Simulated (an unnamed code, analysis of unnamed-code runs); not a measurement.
# V_Se-H2 in monolayer InSe: energy, spin and levels

We look for the structure, spin, formation energy and gap states of neutral V_Se-H2 in monolayer InSe. Model: a cell of 36 host atoms with 1 Se taken out and 2 H put in.

Program: the unnamed code. Level of theory: plane-wave PAW DFT, LDA; supercells relaxed in a periodic cell with vacuum, the primitive cell and the final single points with the Coulomb interaction cut along the normal. Results are calculated unless marked as measured.

## 1. Set-up

The cell holds 37 atoms: 18 In, 17 Se and 2 H. Cell: a = 11.855 Å, b = 11.855 Å, c = 37.000 Å, α = 90.0°, β = 90.0°, γ = 120.0°. It derives from InSe (InSe monolayer (from P-6m2)), repeated 3×3×1. Vacuum lies along c. Nearest the centre at fractional (0.556, 0.444, 0.572): H36 at 0.94 Å, H37 at 0.94 Å, In28 at 2.62 Å, In32 at 2.62 Å, In17 at 2.62 Å, Se15 at 3.95 Å, Se30 at 3.95 Å, Se34 at 3.95 Å.

As a file:

```xyz
37
Lattice="11.8548 0.0000 0.0000 -5.9274 10.2666 0.0000 0.0000 0.0000 37.0000" Properties=species:S:1:pos:R:3
In    0.0000    0.0000   19.8687
In    0.0000    0.0000   17.1313
Se    1.9758    1.1407   21.1444
Se    1.9758    1.1407   15.8556
In   -1.9758    3.4222   19.8687
In   -1.9758    3.4222   17.1313
Se    0.0000    4.5629   21.1444
Se    0.0000    4.5629   15.8556
In   -3.9516    6.8444   19.8687
In   -3.9516    6.8444   17.1313
Se   -1.9758    7.9851   21.1444
Se   -1.9758    7.9851   15.8556
In    3.9516    0.0000   19.8687
In    3.9516    0.0000   17.1313
Se    5.9274    1.1407   21.1444
Se    5.9274    1.1407   15.8556
In    1.9758    3.4222   19.8687
In    1.9758    3.4222   17.1313
Se    3.9516    4.5629   15.8556
In    0.0000    6.8444   19.8687
In    0.0000    6.8444   17.1313
Se    1.9758    7.9851   21.1444
Se    1.9758    7.9851   15.8556
In    7.9032    0.0000   19.8687
In    7.9032    0.0000   17.1313
Se    9.8790    1.1407   21.1444
Se    9.8790    1.1407   15.8556
In    5.9274    3.4222   19.8687
In    5.9274    3.4222   17.1313
Se    7.9032    4.5629   21.1444
Se    7.9032    4.5629   15.8556
In    3.9516    6.8444   19.8687
In    3.9516    6.8444   17.1313
Se    5.9274    7.9851   21.1444
Se    5.9274    7.9851   15.8556
H     4.6615    4.1531   20.7024
H     3.2417    4.1531   20.7024
```

The cell's shortest repeat is 11.9 Å.

## 2. The perfect sheet

One layer is cut from the bulk crystal and relaxed, atoms and in-plane cell, with the Coulomb interaction cut along the normal so that the layer doesn't feel its images.

Contents of cell/input.yaml:

```yaml
crystal:
  lattice:
    - [4.047329, 0.0, 0.0]
    - [-2.023665, 3.50509, 0.0]
    - [0.0, 0.0, 29.307875]
  atoms:
    - { symbol: In, position: [0.0, 0.0, 0.5476703] }
    - { symbol: In, position: [0.0, 0.0, 0.4523297] }
    - { symbol: Se, position: [0.6666667, 0.3333333, 0.5905537] }
    - { symbol: Se, position: [0.6666667, 0.3333333, 0.4094463] }
  periodic: [true, true, false]
basis:
  ecutwfc: 420
  xc_grid: 2
hamiltonian:
  xc: lda
kpoints:
  mp_grid: { grid: [9, 9, 1] }
scf:
  occupations: { method: fermi_dirac, width: 0.02 }
  max_iter: 80
relax:
  f_tol: 0.005
  max_steps: 60
  cell: {}
output:
  forces: true
checkpoint:
  write: "../cell.run"
  compress: false
  write_wavefunctions: false
  write_every: 100000
```

Command:

```
$ dft run input.yaml --threads 4 --pin off --max-ram 10362MiB --backend cpu --events-out ev --progress --plain --runs-dir out
```

Numbers of over 12 decimals in the logs are rounded to 6 here.

What it wrote:

```text
[... repeated set-up lines and file paths are left out, and long positions are rounded to six places ...]
Warning: crystal.periodic: the lattice vector that does not repeat stood 0.000° off the slab's normal, 29.308 Å along it as the deck builds it. [...]
crystal.periodic: the lattice vector that does not repeat stood 0.000° off the slab's normal, 29.308 Å along it as the deck builds it. [...]
Engine: dft, x86_64-unknown-linux-gnu
Pseudopotentials: kind: paw
Pseudopotential: In, paw, valence charge 13, recommended cutoff 420 eV (normal), In.paw
Pseudopotential: Se, paw, valence charge 16, recommended cutoff 420 eV (normal), Se.paw
Functional definition: SPW92
  exchange = slater_x
  correlation = pw_c
Crystal: 4 atoms, lattice volume = 488.230 Å³
Basis set: ecut = 420 eV, 9547 PW (Γ), exchange–correlation on 60×60×480 points (8 copies of the dense FFT grid, shifted against one another)
Bands: 35, of which v1, the nominal top of the filled ones, is band 29 counted from 1 (28 counted from 0)
Symmetry: 12 space group operations
Space group: P-6m2 (ITA 187), of the structure as read, at distance tolerance 7.9e-5 Å
k-points: 12 of 81 (time reversal used)
Non-local potential: In, projectors of the file, l = 0: 2, l = 1: 2, l = 2: 2, l = 3: 2
Non-local potential: Se, projectors of the file, l = 0: 2, l = 1: 2, l = 2: 3, l = 3: 1
PAW form: soft (Blöchl's): semilocal exchange-correlation on the pseudo side does not see the compensation charge
PAW frozen core: In, regenerated for the run's functional, and the local potential with it (the file was generated under x = pbe(κ = 0.804, μ = 0.219515), c = pbe(β = 0.066725))
PAW frozen core: Se, regenerated for the run's functional, and the local potential with it (the file was generated under x = pbe(κ = 0.804, μ = 0.219515), c = pbe(β = 0.066725))
PAW one-centre angular grid: In, 590 points (default); XC on 64 Gauss nodes
PAW one-centre angular grid: Se, 590 points (default); XC on 64 Gauss nodes
Initial density: superposition of atomic densities (neutral atoms: chi_scale 0, normalization atom), corrected by the library's trained network
Initial wavefunctions: pseudopotential atomic-orbital guess
Functional: x = slater, c = lda
SCF iter   1: F=—  HF=-21682.575981 eV  |F-HF|=—  |Δ(HF+E_count)|=         —  Δρ=3.49e-3  dr2=8.04e-2  ethr=1.77e-3  ⟨swp⟩=13.5  Hψ=2575  notcnv=0
preconditioner: auto → Resta (q_TF=auto, 1.913 Å⁻¹)  ε∞=1.6  [insulator: Δε(μ)=1.305 eV  Ē_g=13.689 eV  σ=0.020 eV  W_gap=1.00  n_scr=62 (ndim 8)  ℏωp=10.4 eV  f_vac=0.743  D(μ)=0.00/eV (n_scr^D=0)  ε∞_Penn≈1.6  vacuum switching on, ρ_ref=1.4e-2 e/Å³]
[...]
relax step   5: F+E_penalty+E_count = -21682.60848768 eV  Δ(F+E_penalty+E_count) = -1.523e-3 eV  max|allowed force component| = 6.056e-2 eV/Å  Δτ_max = 0.0166 Å  P = +0.024 N/m  Ω = 464.104 Å³  energy of the carried Pulay correction = +9.561e-4 eV  fix = [c, alpha, beta]  reactions: c +0.000 N/m  (6 SCF iters, dr2 threshold 1.37e-7 eV, accepted)
[...]
relax step   7: F+E_penalty+E_count = -21682.60790669 eV  Δ(F+E_penalty+E_count) = +9.071e-4 eV  max|allowed force component| = 1.308e-3 eV/Å  Δτ_max = 0.0000 Å  P = +0.008 N/m  Ω = 465.409 Å³  fix = [c, alpha, beta]  reactions: c +0.000 N/m  stress off target by 7.82e-3 N/m on what of the cell is left free  SCF on the basis re-selected at this cell (its energy is not comparable with the rows above)  (6 SCF iters)
basis re-selected at this cell: Δ(F+E_penalty+E_count) = +9.071e-4 eV, ΔP = -0.000 N/m vs the last step (what re-selecting the basis moved, of the pressure what is left beyond the Pulay correction that the steps carried, after the strain that the cell walked [...]
SCF converged after 6 iterations
Free energy (F): -21682.607907 eV
Harris-Foulkes:  -21682.607907 eV  (|F-HF|=2.55e-11)
Internal energy: -21682.607907 eV  (E = F + TS)
E sigma→0 (E₀):  -21682.607907 eV
Fermi energy:    -5.331321 eV
--- Per-component energies (eV) ---
  E_band       = -1651.655821
  E_kinetic    = 726.797760
  E_local      = -144103.266120  (includes V_loc(G=0)·N_el)
  E_nonlocal   = -437.926472
  E_hartree    = 71370.940886
  E_xc         = -633.971733
  E_vxc        = -398.833969  (∫ρ·V_xc dr)
  E_paw        = -11685.189443  (= ΣΔE_a)
  E_vpaw       = -180.308020  (= ΣTr[D̂ρ^β])
  E_aug_tail   = -0.001156  (compensation charges beyond the density's cutoff)
  E_ewald      = 63075.004574
  E_core_change = 5.003797  (= ΣΔE_core)
  E_smearing   = -0.000000  (= −TS)
  E_closure    = 0.000000  (closes the sum)
  Σ components = -21682.607907   (vs F -21682.607907, Δ=0.00e0)
--- Forces (eV/Å), atoms counted from 1 ---
  atom   1  In    -0.00000000     0.00000000     0.00130817
  atom   2  In    -0.00000000     0.00000000    -0.00130817
  atom   3  Se     0.00000000    -0.00000000    -0.00033697
  atom   4  Se     0.00000000    -0.00000000     0.00033697
  max |Σ_I F_I| component: 3.24e-17 eV/Å
--- 2D stress c σ (N/m, compression-positive) ---
        0.007817      -0.000000       0.000000
       -0.000000       0.007817       0.000000
        0.000000       0.000000       0.000000
  P = ½ c Tr σ = 0.0078 N/m
--- Relaxed structure (6 steps of the walk, 5 accepted, 1 SCFs on fresh bases) ---
  F+E_penalty+E_count = -21682.60790669 eV   max|allowed force component| = 1.308e-3 eV/Å   (the final SCF, on the basis selected at the relaxed cell)
  cell:  # Å, volume = 465.4086 Å³
    - [3.951603, 2.818474788722623e-7, 0.0]
    - [-1.975802, 3.422188, 0.0]
    - [0.0, 0.0, 34.41574608155]
  atoms:
    - { symbol: In, position: [-7.401487051415874e-17, 3.700743525707936e-17, 0.465560] }
    - { symbol: In, position: [-7.401487051415874e-17, 3.700743525707936e-17, 0.386023] }
    - { symbol: Se, position: [0.666667, 0.333333, 0.502628] }
    - { symbol: Se, position: [0.666667, 0.333333, 0.348955] }
```

It took 20 s on 4 threads of Intel Xeon Platinum 8488C (Sapphire Rapids), shared host; peak memory 0.89 GiB.

The in-plane vectors went from 4.047 and 4.047 Å, as in the bulk, to 3.952 and 3.952 Å; the layer is 5.29 Å thick between its outer atoms.

## 3. Does the sheet stay flat and symmetric?

The defect-free supercell is relaxed from atoms displaced by 0.08 Å at random. A buckling or a charge-density wave of the sheet itself would otherwise be counted to the defect.

Contents of pristine.relax/input.yaml:

```yaml
crystal:
  lattice:
    - [11.8548089132, 8.455e-07, 0.0]
    - [-5.9274051888, 10.266565253, 0.0]
    - [0.0, 0.0, 17.0]
  atoms:
    - { symbol: In, position: [0.0, 0.0, 0.5805099698] }
    - { symbol: In, position: [0.0, 0.0, 0.4194900302] }
    - { symbol: Se, position: [0.2222222222, 0.1111111111, 0.6555522072] }
    - { symbol: Se, position: [0.2222222222, 0.1111111111, 0.3444477928] }
[... 26 atom lines left out ...]
    - { symbol: Se, position: [0.8888888889, 0.4444444444, 0.6555522072] }
    - { symbol: Se, position: [0.8888888889, 0.4444444444, 0.3444477928] }
    - { symbol: In, position: [0.6666666667, 0.6666666667, 0.5805099698] }
    - { symbol: In, position: [0.6666666667, 0.6666666667, 0.4194900302] }
    - { symbol: Se, position: [0.8888888889, 0.7777777778, 0.6555522072] }
    - { symbol: Se, position: [0.8888888889, 0.7777777778, 0.3444477928] }
basis:
  ecutwfc: 420
  xc_grid: 2
hamiltonian:
  xc: lda
kpoints:
  mp_grid: { grid: [2, 2, 1] }
scf:
  occupations: { method: fermi_dirac, width: 0.01 }
  max_iter: 80
output:
  forces: true
relax:
  f_tol: 0.015
  max_steps: 100
  random_displacement: { amplitude: 0.08, seed: 7496 }
```

What it wrote:

```text
[...]
Crystal: 36 atoms, lattice volume = 2069.039 Å³
Basis set: ecut = 420 eV, 40473 PW (Γ), exchange–correlation on 160×160×240 points (8 copies of the dense FFT grid, shifted against one another)
Bands: 314, of which v1, the nominal top of the filled ones, is band 261 counted from 1 (260 counted from 0)
Symmetry: 1 space group operations
k-points: 4
[...]
SCF iter   1: F=—  HF=-195142.798203 eV  |F-HF|=—  |Δ(HF+E_count)|=         —  Δρ=5.10e-3  dr2=7.22e-1  ethr=1.77e-3  ⟨swp⟩=7.0  Hψ=5339  notcnv=0  defer=2
[...]
SCF iter   8: F=-195142.627899 eV  HF=-195142.627899 eV  |F-HF|=3.25e-8  |Δ(HF+E_count)|=   5.92e-7  Δρ=3.22e-6  dr2=2.31e-7  ethr=1.08e-9  ⟨swp⟩=3.0  Hψ=3360  notcnv=0
SCF 1 converged in 8 iterations: F = -195142.627899 eV  dr2 = 2.31e-7
[...]
- { symbol: Se, position: [0.223196, 0.444176, 0.654845] }
    - { symbol: Se, position: [0.223130, 0.444307, 0.343679] }
    - { symbol: In, position: [0.000873, 0.666425, 0.579701] }
    - { symbol: In, position: [0.000891, 0.666505, 0.418681] }
    - { symbol: Se, position: [0.223044, 0.777426, 0.654811] }
    - { symbol: Se, position: [0.223218, 0.777646, 0.343783] }
    - { symbol: In, position: [0.334255, -0.000258, 0.579905] }
    - { symbol: In, position: [0.334240, -0.000182, 0.418880] }
    - { symbol: Se, position: [0.556436, 0.110921, 0.654981] }
    - { symbol: Se, position: [0.556463, 0.110853, 0.343866] }
[...]
- { symbol: In, position: [0.667592, 0.333087, 0.579867] }
    - { symbol: In, position: [0.667571, 0.333098, 0.418841] }
    - { symbol: Se, position: [0.889864, 0.444282, 0.654821] }
    - { symbol: Se, position: [0.889756, 0.444205, 0.343757] }
    - { symbol: In, position: [0.667642, 0.666448, 0.579861] }
    - { symbol: In, position: [0.667658, 0.666508, 0.418840] }
    - { symbol: Se, position: [0.889862, 0.777509, 0.654875] }
    - { symbol: Se, position: [0.889802, 0.777685, 0.343733] }
[key lines of the parts left out:]
SCF converged after 7 iterations
Free energy (F): -195143.396847 eV
Fermi energy:    0.933623 eV
```

Run time: 2.1 min. Hardware: 4 threads; peak memory 6.7 GiB.

A first try of the k-points missed the dense mesh's energy by 98 meV an atom, so the mesh was refined. At a 2×2×1 Γ-centred mesh the symmetric supercell lies within 3 meV an atom of the primitive cell's dense mesh.

It returns to the energy of the symmetric cell, so the symmetric sheet is kept as the host.

## 4. Band edges against the vacuum level

With the interaction cut along the normal, the potential far from the sheet is the zero of energy, so band edges and defect states of different cells share one scale, as long as a cell has no dipole along the normal.

Contents of host/input.yaml:

```yaml
crystal:
  lattice:
    - [3.9516029711, 2.818e-07, 0.0]
    - [-1.9758017296, 3.4221884177, 0.0]
    - [0.0, 0.0, 37.0]
  atoms:
    - { symbol: In, position: [0.0, 0.0, 0.5369910672] }
    - { symbol: In, position: [0.0, 0.0, 0.4630089328] }
    - { symbol: Se, position: [0.6666666667, 0.3333333333, 0.5714699331] }
    - { symbol: Se, position: [0.6666666667, 0.3333333333, 0.4285300669] }
  periodic: [true, true, false]
basis:
  ecutwfc: 420
  xc_grid: 2
hamiltonian:
  xc: lda
kpoints:
  mp_grid: { grid: [6, 6, 1] }
  band_path: { path: [VBM, CBM], npoints: 1 }
scf:
  occupations: { method: fixed }
  max_iter: 80
output:
  forces: true
  eigenvalues: true
  write_potential: true
  volumetric_format: npy
```

What it wrote:

```text
[...]
Crystal: 4 atoms, lattice volume = 500.356 Å³
Basis set: ecut = 420 eV, 9879 PW (Γ), exchange–correlation on 54×54×500 points (8 copies of the dense FFT grid, shifted against one another)
Bands: 35, of which v1, the nominal top of the filled ones, is band 29 counted from 1 (28 counted from 0)
Symmetry: 12 space group operations
[...]
k-points: 7 of 36 (time reversal used)
[...]
SCF iter   1: F=—  HF=-21682.617598 eV  |F-HF|=—  |Δ(HF+E_count)|=         —  Δρ=3.37e-3  dr2=7.60e-2  ethr=1.77e-3  ⟨swp⟩=6.7  Hψ=1008  notcnv=0  defer=28
[...]
SCF iter   7: F=-21682.599635 eV  HF=-21682.599635 eV  |F-HF|=2.24e-8  |Δ(HF+E_count)|=   3.95e-8  Δρ=1.77e-6  dr2=2.51e-8  ethr=1.72e-10  ⟨swp⟩=29.7  Hψ=2855  notcnv=0
SCF 1 converged in 7 iterations: F = -21682.599635 eV  dr2 = 2.51e-8
[...]
NSCF: frozen V_eff on 7 k-points
[...]
SCF converged after 7 iterations
Free energy (F): -21682.599635 eV
[...]
Internal energy: -21682.599635 eV  (E = F + TS)
E sigma→0 (E₀):  -21682.599635 eV
Fermi energy:    -6.189211 eV
[...]
--- Forces (eV/Å), atoms counted from 1 ---
  atom   1  In    -0.00000000     0.00000000     0.00170427
  atom   2  In    -0.00000000     0.00000000    -0.00170427
  atom   3  Se     0.00000000    -0.00000000    -0.00144524
  atom   4  Se     0.00000000    -0.00000000     0.00144524
  max |Σ_I F_I| component: 1.85e-17 eV/Å
--- Band table (eV; the first three rows and the last of 7) ---
[...]
[... further k-points left out ...]
  ° read free of the cell's end (the report's vacuum.weakly_bound_levels)
```

The job ended after 8.4 s (4 threads; peak memory 0.79 GiB; 31 s of CPU time).

Reading the cycles: dr2 is the Hartree energy of the density residual (eV), the measure of convergence; HF is the Harris–Foulkes estimate of the energy, which meets the free energy F at convergence.

The band edges were searched for over the zone, on the density of this mesh. The valence top lies 6.19 eV and the conduction bottom 4.51 eV below the vacuum level: a gap of 1.67 eV.

(Part 1 of 3 ends here.)

[Logs are printed without paths, hosts, clocks, repeated set-up lines and the standing remarks that a program may print on its own settings, such as how far it seeks lower states.]

[Hosts, paths, dates, database ids (printed as entryN), source tags and the programs' standing remarks are cut or masked in the printed files.]

[Maps of the electrostatic potential energy from the unnamed code leave out the sawtooth potential of an applied field or a dipole correction, so their vacuum need not be flat.]
